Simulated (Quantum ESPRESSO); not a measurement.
# Calculated records

**BaO (Fm-3m): converging a phonon run**

The structure is cubic, space group Fm-3m (No. 225). The conventional cell has a = 5.452 Å, b = 5.452 Å, c = 5.452 Å, α = 90.00°, β = 90.00°, γ = 90.00°. Ba has 6 O at 2.73 Å nearest. Nearest to O lie 6 Ba at 2.73 Å. Farther neighbours and most contacts between anions are not listed.

```
Ba O
1.0
    -2.72596    0.00000    2.72596
     0.00000    2.72596    2.72596
    -2.72596    2.72596    0.00000
Ba O
1 1
Cartesian
  0.0000 0.0000 0.0000
  -2.7260 2.7260 2.7260
```

* method: DFT LDA, scalar-relativistic, plane waves, PseudoDojo norm-conserving pseudopotentials
* program: Quantum ESPRESSO 7.5
* settings of one run: cutoff 84 Ry, 12×12×12 k-mesh, fixed occupations, response threshold 1.00e-18, field response on, q point (0, 0, 0)
* notes: The database entry behind the starting cell differs from later determinations by our own check (about 0.7 % short). Loose values of ecutwfc turn the lowest mode imaginary, an artefact that vanishes at the tightest setting. These are harmonic frequencies at zero temperature: anharmonic shifts and linewidths and thermal expansion are left out. Spin-orbit coupling is left out, which can matter for the heavy elements here.
* space group after relaxation: Fm-3m
* volume per atom: 20.3 Å³
* gap on the k-mesh: 1.70 eV
* highest optical zone-centre mode (no LO-TO term): 97.9 cm⁻¹
* highest mode moved by the LO-TO term: 403.4 cm⁻¹
* mean high-frequency dielectric constant: 4.33
* largest Born charge in size (third of the trace): 2.80 e
* mean static dielectric constant: 73.5
* imaginary optical modes at the zone centre (no q mesh in this session): none
* shift between the two tightest values of ecutwfc: 0.010 cm⁻¹
* shift between the two tightest values of k divisions: 0.020 cm⁻¹
* shift between the two tightest values of ecutrho/ecutwfc: 0 cm⁻¹
* shift between the two tightest values of conv_thr: 0.17 cm⁻¹
* shift between the two tightest values of tr2_ph: 0.010 cm⁻¹
* cheapest settings within 5 cm⁻¹ each: 42 Ry, 6×6×6 k-points, tr2_ph 1e-14

The cheapest settings that hold 1 cm⁻¹ one at a time miss the base run by 0.9 cm⁻¹ when run together (acoustic modes at Γ apart), at 19 % of its CPU time. The cheapest settings that hold 5 cm⁻¹ one at a time miss the base run by 3.2 cm⁻¹ when run together (acoustic modes at Γ apart), at 6 % of its CPU time.

Wall times in the study that this comes from, which may hold more runs than are used here (LDA, BaO, 2 atoms), on shared hosts:

| program | run | k-mesh | cutoff | hardware | runs | wall time |
| --- | --- | --- | --- | --- | --- | --- |
| Quantum ESPRESSO's pw.x | SCF | 2×2×2 to 16×16×16 | 29 Ry to 105 Ry | 8 MPI ranks of Intel Xeon at 2.70GHz | 25 | 2.6 to 41 s each |
| Quantum ESPRESSO's pw.x | cell relaxation | 10×10×10 | 84 Ry | 8 MPI ranks of Intel Xeon at 2.70GHz | 1 | 46 s |
| Quantum ESPRESSO's ph.x | phonons by linear response | 6×6×6 to 16×16×16 | 42 Ry to 105 Ry | 8 MPI ranks of Intel Xeon at 2.70GHz | 18 | 14 s to 6.1 min each |
| Quantum ESPRESSO's dynmat.x | zone-centre modes, IR and Raman | 12×12×12 | 84 Ry | 1 thread of Intel Xeon at 2.70GHz | 2 | 0.67 to 0.7 s each |
| Quantum ESPRESSO's ph.x | phonons by linear response (altered settings) | 2×2×2 to 12×12×12 | 29 Ry to 84 Ry | 8 MPI ranks of Intel Xeon at 2.70GHz | 15 | 29 s to 3.8 min each |

Each time is that of one step. Some steps read the files of earlier runs, which need not all be listed here.

[Host names and launcher messages were left out of these logs when they were recorded.]

[Logs are printed without paths, hosts, clocks, repeated set-up lines and the standing remarks that a program may print on its own settings, such as how far it seeks lower states.]

[Hosts, paths, dates, database ids (printed as entryN), source tags and the programs' standing remarks are cut or masked in the printed files.]
